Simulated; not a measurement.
Computed results, one entry a study.

```json
{"subject": "How BP (F-43m) expands on warming", "lattice_ang": [[0.0, 2.2875, 2.2875], [2.2875, 0.0, 2.2875], [2.2875, 2.2875, 0.0]], "atoms": [["B", 0.0, 0.0, 0.0], ["P", 0.25, 0.25, 0.25]], "method": "DFT RPBE, scalar-relativistic, plane waves, PAW", "program": "unnamed code", "settings_of_one_run": "cutoff 487.2 eV, 12×12×12 k-mesh, fixed occupations, highest temperature 800 K, 4×4×4 q-mesh", "cost": "5 runs, 13 min in all on 2 threads of Arm Neoverse V2, shared host (the runs of this entry)", "notes": "The program’s warnings: phonon interpolation lacks quadrupole term and thermal expansion settings.", "results": {"settings_of_these_figures": "RPBE, 487.2 eV, k 12×12×12, q 4×4×4", "volume_expansion_coefficient_at_298_k": "10.15 1e-6/K", "c_p_at_298_k": "15.05 J/mol-atom/K", "entropy_at_298_k": "10.30 J/mol-atom/K", "isothermal_bulk_modulus_at_298_k": "150.9 GPa", "grueneisen_parameter_at_298_k": "0.7430", "volume_at_298_k": "12.09 Å³/atom", "principal_linear_expansion_coefficients_at_298_k": "3.385, 3.385, 3.385 1e-6/K"}}
```

[Logs are printed without paths, hosts, clocks, repeated set-up lines and the standing remarks that a program may print on its own settings, such as how far it seeks lower states.]

[Hosts, paths, dates, database ids (printed as entryN), source tags and the programs' standing remarks are cut or masked in the printed files.]

[A step with changed settings may run another functional than the one named; its input shows which.]
